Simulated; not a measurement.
# B_N in Si3N4 (P6_3/m), charge +1, part 2 of 2

Aim: the structure, spin and electronic states of B_N in Si3N4 (P6_3/m) with charge +1. The model is a cell of 126 host atoms with 1 N taken out and 1 B put in.

Plane-wave PAW DFT, PBEsol; relaxation and single points of a defect supercell at fixed charge in a uniform background.

So far: The starting structure; Relaxing the atoms, PBEsol.

### Step 3. Single point

Level of this step: plane-wave PAW DFT, PBEsol; single point of a charged defect supercell on the structure relaxed with PBEsol; PAW set soft_1.

Defect states can disperse in a cell of this size, so the energy is taken again at a 2×2×2 shifted mesh, on the relaxed structure. This run also reports how far each state near the gap is spread, and the spin density at the nuclei.

The sampling is now a 2×2×2 shifted mesh.

qp1_M3.point/input.yaml reads:

```yaml
crystal:
  checkpoint: "../qp1_M3.relax.run"
  host: checkpoint
total_charge: 1
basis:
  ecutwfc: 420
  xc_grid: 2
hamiltonian:
  xc: pbesol
  pseudopotentials: { kind: paw, paw: { folder: soft_1 }, xc_functional: pbe }
kpoints:
  mp_grid: { grid: [2, 2, 2], shift: [0.5, 0.5, 0.5] }
magnetization:
  spin_polarized: true
  initial_magnetization: 3
  spin_locking: { lock_magnetization: hard }
scf:
  occupations: { method: fermi_dirac, width: 0.01 }
  max_iter: 80
output:
  forces: true
  eigenvalues: true
  charged_corrections:
    epsilon: [4.29, 4.29, 4.37]
    static_epsilon: [8.29, 8.29, 8.25]
    defect_position: [0.576408, 0.453208, 0.583333]
  eigenstates: { localisation: true }
  populations: true
  efg: {}
checkpoint:
  read: "../qp1_M3.relax.run"
  write: "../qp1_M3.point.run"
  compress: false
  write_wavefunctions: false
  write_every: 100000
```

Started as:

```console
$ dft run input.yaml --threads 4 --pin off --max-ram 15073MiB --backend cpu --events-out ev --progress --plain --runs-dir out
```

Numbers of over 12 decimals in the logs are rounded to 6 here.

Output:

```text
[...]
crystal.checkpoint: the structure is that of <dir>, a `relax` run, at its step 9: its result, under pbesol at a charge of 1 e; 126 atoms read, 0 with a starting moment; crystal.structure_sha256 for this input is
[...]
Crystal: 126 atoms, lattice volume = 1318.628 Å³
Basis set: ecut = 420 eV, 25805 PW (Γ), exchange–correlation on 180×180×120 points (8 copies of the dense FFT grid, shifted against one another)
Bands: 414, of which v1, the nominal top of the filled ones, is band 287 counted from 1 (286 counted from 0)
Symmetry: 1 space group operations
[...]
k-points: 4 of 8 (time reversal used)
[...]
Stability of the state it starts from, as read at its close in the collinear treatment: not read negative (Ritz values of 1 − χ₀K, real part plus size of imaginary part, from 0.82 to 1.2, by its mixing steps under no symmetry); [...]
Starting moments: Σ|m| = 3 μB on 126 of 126 sites; this step starts from the density that it was given
[...]
iter 1 solved again at ethr=2.73e-6 eV; its pass at ethr=3.10e-3 eV (dr2=1.56e-2 eV) is discarded
[...]
SCF iter   8: F=-60739.953073 eV  HF=-60739.953073 eV  |F-HF|=1.16e-10  |Δ(HF+E_count)|=   6.77e-8  Δρ=7.66e-7 (↑6.36e-7 ↓7.66e-7)  dr2=2.67e-8  dr2_m=8.38e-10  M=3.000 μB ∫|m|=3.092 μB  ethr=1.75e-11  ⟨swp⟩=11.2  Hψ=12149  notcnv=0
SCF 1 converged in 8 iterations: F = -60739.953073 eV  dr2 = 2.67e-8
[...]
SCF converged after 8 iterations
[...]
Magnetization: 3.0000 μB (288.0000 up, 285.0000 down)
Absolute magnetization: 3.0955 μB (∫|ρ↑−ρ↓|, with the PAW one-centre terms)
[...]
Per-site moments (μB) at R_I (Å): [(6.235874073602539e-5, 0.714091), (0.000402054, 0.714985), (-2.5455370932028744e-5, 0.714685), [... 123 left out ...]
Free energy (F): -60739.953073 eV
[...]
Internal energy: -60739.952950 eV  (E = F + TS)
E sigma→0 (E₀):  -60739.953012 eV
Entropy (-TS):   -0.000124 eV (-0.001 meV/atom)
Fermi energy:    8.614420 (↑ 10.899245, ↓ 7.994226) eV
[...]
--- Forces (eV/Å), atoms counted from 1 ---
  atom   1  Si     0.01719373    -0.03104300     0.00125453
  atom   2  Si     0.01506678     0.01102297     0.01537518
  [... 53 atoms left out ...]
  atom  56  Si     0.03105588     0.04302863     0.00645715
  [... 2 atoms left out ...]
  atom  59  Si    -0.00321221    -0.06918914     0.05563874
  [... 2 atoms left out ...]
  atom  62  N     -0.01570114    -0.00640716    -0.00273531
  [... 3 atoms left out ...]
  atom  66  N     -0.02708798     0.03601091    -0.02722337
  [... 14 atoms left out ...]
  atom  81  N      0.02669107     0.00882199    -0.02360924
  [... 1 atom left out ...]
  atom  83  B     -0.00468286     0.07497447    -0.01749533
  [... 17 atoms left out ...]
  atom 101  Si    -0.01480144    -0.06907465    -0.04136067
  [... 6 atoms left out ...]
  atom 108  N     -0.01444482     0.02719459     0.02580072
  [... 7 atoms left out ...]
  atom 116  N      0.00656300    -0.02675235     0.00864670
  [... 6 atoms left out ...]
  atom 123  N      0.01824210    -0.00232275     0.00763983
  [... 3 atoms left out ...]
  max |Σ_I F_I| component: 3.85e-5 eV/Å
--- PAW observables at the nuclei: V_zz in 10²¹ V/m², potentials from the cell's mean, atoms counted from 1 ---
  [... 110 lines on atoms farther from the defect left out ...]
  atom  56  Si V_zz =    +0.987804   η = 0.4774   by run symmetry: allowed
            electrostatic potential = -1360.090754 V   contact ρ = 12821.977339 e/Å³   contact ρ_s (e/Å³): all electrons +0.285085, valence +0.312072
  [... 4 lines on atoms farther from the defect left out ...]
  atom  59  Si V_zz =    -1.943299   η = 0.4764   by run symmetry: allowed
[...]
atom  62  N  V_zz =    -4.528120   η = 0.0533   by run symmetry: allowed
[...]
atom  66  N  V_zz =    -2.444039   η = 0.0155   by run symmetry: allowed
[...]
atom  81  N  V_zz =    -4.328599   η = 0.1080   by run symmetry: allowed
[...]
atom  83  B  V_zz =    +0.622452   η = 0.7320   by run symmetry: allowed
[...]
atom 101  Si V_zz =    -2.048786   η = 0.4319   by run symmetry: allowed
[...]
atom 108  N  V_zz =    -2.418239   η = 0.0324   by run symmetry: allowed
[...]
atom 116  N  V_zz =    -3.385814   η = 0.2710   by run symmetry: allowed
[...]
atom 123  N  V_zz =    -4.316557   η = 0.1120   by run symmetry: allowed
[...]
F Makov-Payne    = n/a  (the rows are of the electrons' constant alone; dft place-levels tells what screens the charge)
[...]
--- Band table (eV; the first three rows and the last of 8) ---
[...]
[... further k-points left out ...]
--- Löwdin populations: 126 sites ---
  site symbol       q [e]    m [muB]
     0     Si      2.6366    -0.0008
     1     Si      2.6393     0.0013
  [... 53 atoms left out ...]
    55     Si      2.7627     0.0470
  [... 2 atoms left out ...]
    58     Si      2.7817     0.0411
  [... 2 atoms left out ...]
    61      N      5.8709     0.0978
  [... 3 atoms left out ...]
    65      N      5.8367     0.1872
  [... 14 atoms left out ...]
    80      N      5.8725     0.0705
  [... 1 atom left out ...]
    82      B      3.7380     1.3093
  [... 17 atoms left out ...]
   100     Si      2.7825     0.0387
  [... 6 atoms left out ...]
   107      N      5.8366     0.1873
  [... 7 atoms left out ...]
   115      N      5.8457     0.1292
  [... 6 atoms left out ...]
   122      N      5.8729     0.0696
  [... 3 atoms left out ...]
  spilling = 0.014015 (of n_electrons = 573.000000)
```

Wall time 8.9 min (4 threads of Arm Neoverse V1, shared host); peak memory 9.9 GiB; 33 min of CPU time.

Under PBEsol at a 2×2×2 shifted mesh the largest force component on this structure is 0.07 eV/Å.

From eigenstates.tsv, first k-point; energies on the run's zero. The participation number counts the atoms that a state is spread over, of 126; bands count from 0.

```csv
spin,band,energy (eV),occupation,participation,largest share on,share
down,279,7.567,1.00,20.5,N106,0.09
down,280,7.605,1.00,60.4,N22,0.03
down,281,7.647,1.00,28.1,N20,0.09
down,282,7.753,1.00,30.3,N107,0.06
down,283,7.794,1.00,71.3,N42,0.02
down,284,7.860,1.00,41.2,N22,0.07
down,285,8.064,0.00,13.0,B83,0.23
down,286,8.139,0.00,11.9,B83,0.23
down,287,10.497,0.00,3.7,B83,0.51
down,288,12.651,0.00,88.9,Si17,0.04
down,289,12.703,0.00,105.9,Si11,0.02
up,282,7.632,1.00,61.7,N65,0.04
up,283,7.681,1.00,38.1,N62,0.07
up,284,7.776,1.00,34.2,N105,0.06
up,285,7.788,1.00,69.6,N103,0.03
up,286,7.852,1.00,44.8,N64,0.06
up,287,9.165,1.00,3.3,B83,0.54
up,288,12.629,0.00,82.6,Si17,0.04
up,289,12.690,0.00,106.7,Si46,0.02
up,290,12.703,0.00,109.9,Si96,0.02
up,291,12.931,0.00,81.3,Si56,0.03
up,292,12.970,0.00,93.3,Si9,0.02
```

Under PBEsol at the first k-point of a 2×2×2 shifted mesh, the highest filled state is spin up, spread over 3 of 126 atoms, and the lowest empty one, 1.10 eV below it, is spin down, spread over 13 of 126 atoms.

Valence electrons by atom (Löwdin), nearest atoms first, with the excess over far atoms of the same element, which can also hold differences between inequivalent host sites (the log counts sites from 0):

```csv
atom,distance from the centre (Å),electrons,excess
B83,0.14,3.738,-
Si101,1.85,2.783,0.145
Si59,1.85,2.782,0.144
Si56,1.99,2.763,0.125
N81,2.86,5.873,-0.027
N123,2.87,5.873,-0.026
N62,2.88,5.871,-0.028
N116,2.91,5.846,-0.054
```

The largest moments in the atoms' spheres: B83 0.55, N108 0.12, N66 0.12, N116 0.08, N74 0.08, N62 0.07 μB.

Isotropic hyperfine couplings from the contact spin densities (Fermi contact term with core polarisation, no dipolar part), the largest:

```csv
atom,isotope,distance from the centre (Å),contact spin density (e/Å³),A (MHz)
B83,11B,0.14,0.201,14.2
Si56,29Si,1.99,0.285,-12.5
Si59,29Si,1.85,0.280,-12.3
Si101,29Si,1.85,0.241,-10.6
Si52,29Si,4.52,0.207,-9.1
N62,14N,2.88,0.271,4.3
N81,14N,2.86,0.184,2.9
N123,14N,2.87,0.180,2.9
Si12,29Si,4.44,0.0570,-2.5
Si96,29Si,4.44,0.0556,-2.4
```

From the caveats of place-levels on the PBEsol run of this state at a 2×2×2 shifted mesh, each cut to its opening words:

- charge +1 (3 μB): it parts from the run at its places by a charge that spreads by about 3.2 Å along one vector (1.5 Å or more is wide), by its potential at epsilon [4.29, 4.29, [...]
- charge +1 (3 μB): its moments are held at its close (magnetization.spin_locking), by a field of 0.551 eV a Bohr magneton, and its energy and levels are of the state that this [...]

### Step 4. Summary of results

| Quantity | Value |
| --- | --- |
| charge | +1 |
| total moment | 3.00 μB, locked in the input |
| energy over the lowest state of this charge, uncorrected | 1.36 eV |
| energy gained in the first finished relaxation of this state as set up | 5.83 eV, from the randomly displaced start |
| largest displacement from the ideal sites | 0.25 Å |
| neighbours of B83 | Si 1.90, Si 1.90, Si 1.93, N 2.76, N 2.89, N 2.90, N 2.91, N 2.91, Si 2.94, N 2.95, N 2.96 Å |
| move of B83 off its site | 0.14 Å |
| highest filled state at the first k-point | spin up, spread over 3 of 126 atoms |
| lowest empty state at the first k-point | 1.10 eV below it, spin down, spread over 13 of 126 atoms |

**Reading.** At charge +1 the cell relaxes by 5.83 eV from its start (a figure that depends in part on that start) in its first finished relaxation; after the last one (PBEsol) atoms stand up to 0.25 Å from the ideal sites; at the first k-point the highest filled state is spread over 3 of 126 atoms and the lowest empty one lies 1.10 eV below it. place-levels (PBEsol) holds charge +1 at 1 μB (lowest) and 3 μB (1.37 eV over the lowest), and puts (+1/0) at 0.00 eV (with band filling) above the valence top, with a gap of 4.19 eV. Another run of this charge, with another spin or start, lies 1.36 eV lower under PBEsol at a 2×2×2 shifted mesh, so this is not the ground state. The energy fell by 5.831 eV from the randomly displaced start; against the sites as typed, Si56 ends farthest off, by 0.25 Å, once the mean shift is taken out. Keep in mind: the images are only 8.7 Å apart; PBEsol makes the gap too small and tends to spread out bound carriers.

[Logs are printed without paths, hosts, clocks, repeated set-up lines and the standing remarks that a program may print on its own settings, such as how far it seeks lower states.]

[Hosts, paths, dates, database ids (printed as entryN), source tags and the programs' standing remarks are cut or masked in the printed files.]

[A defect's name tells the site on which it was built; relaxed atoms can leave that site.]

[For some hosts the program warned that the k-mesh of the response run may be too coarse for force constants and the static dielectric constant; such warnings are not shown here.]
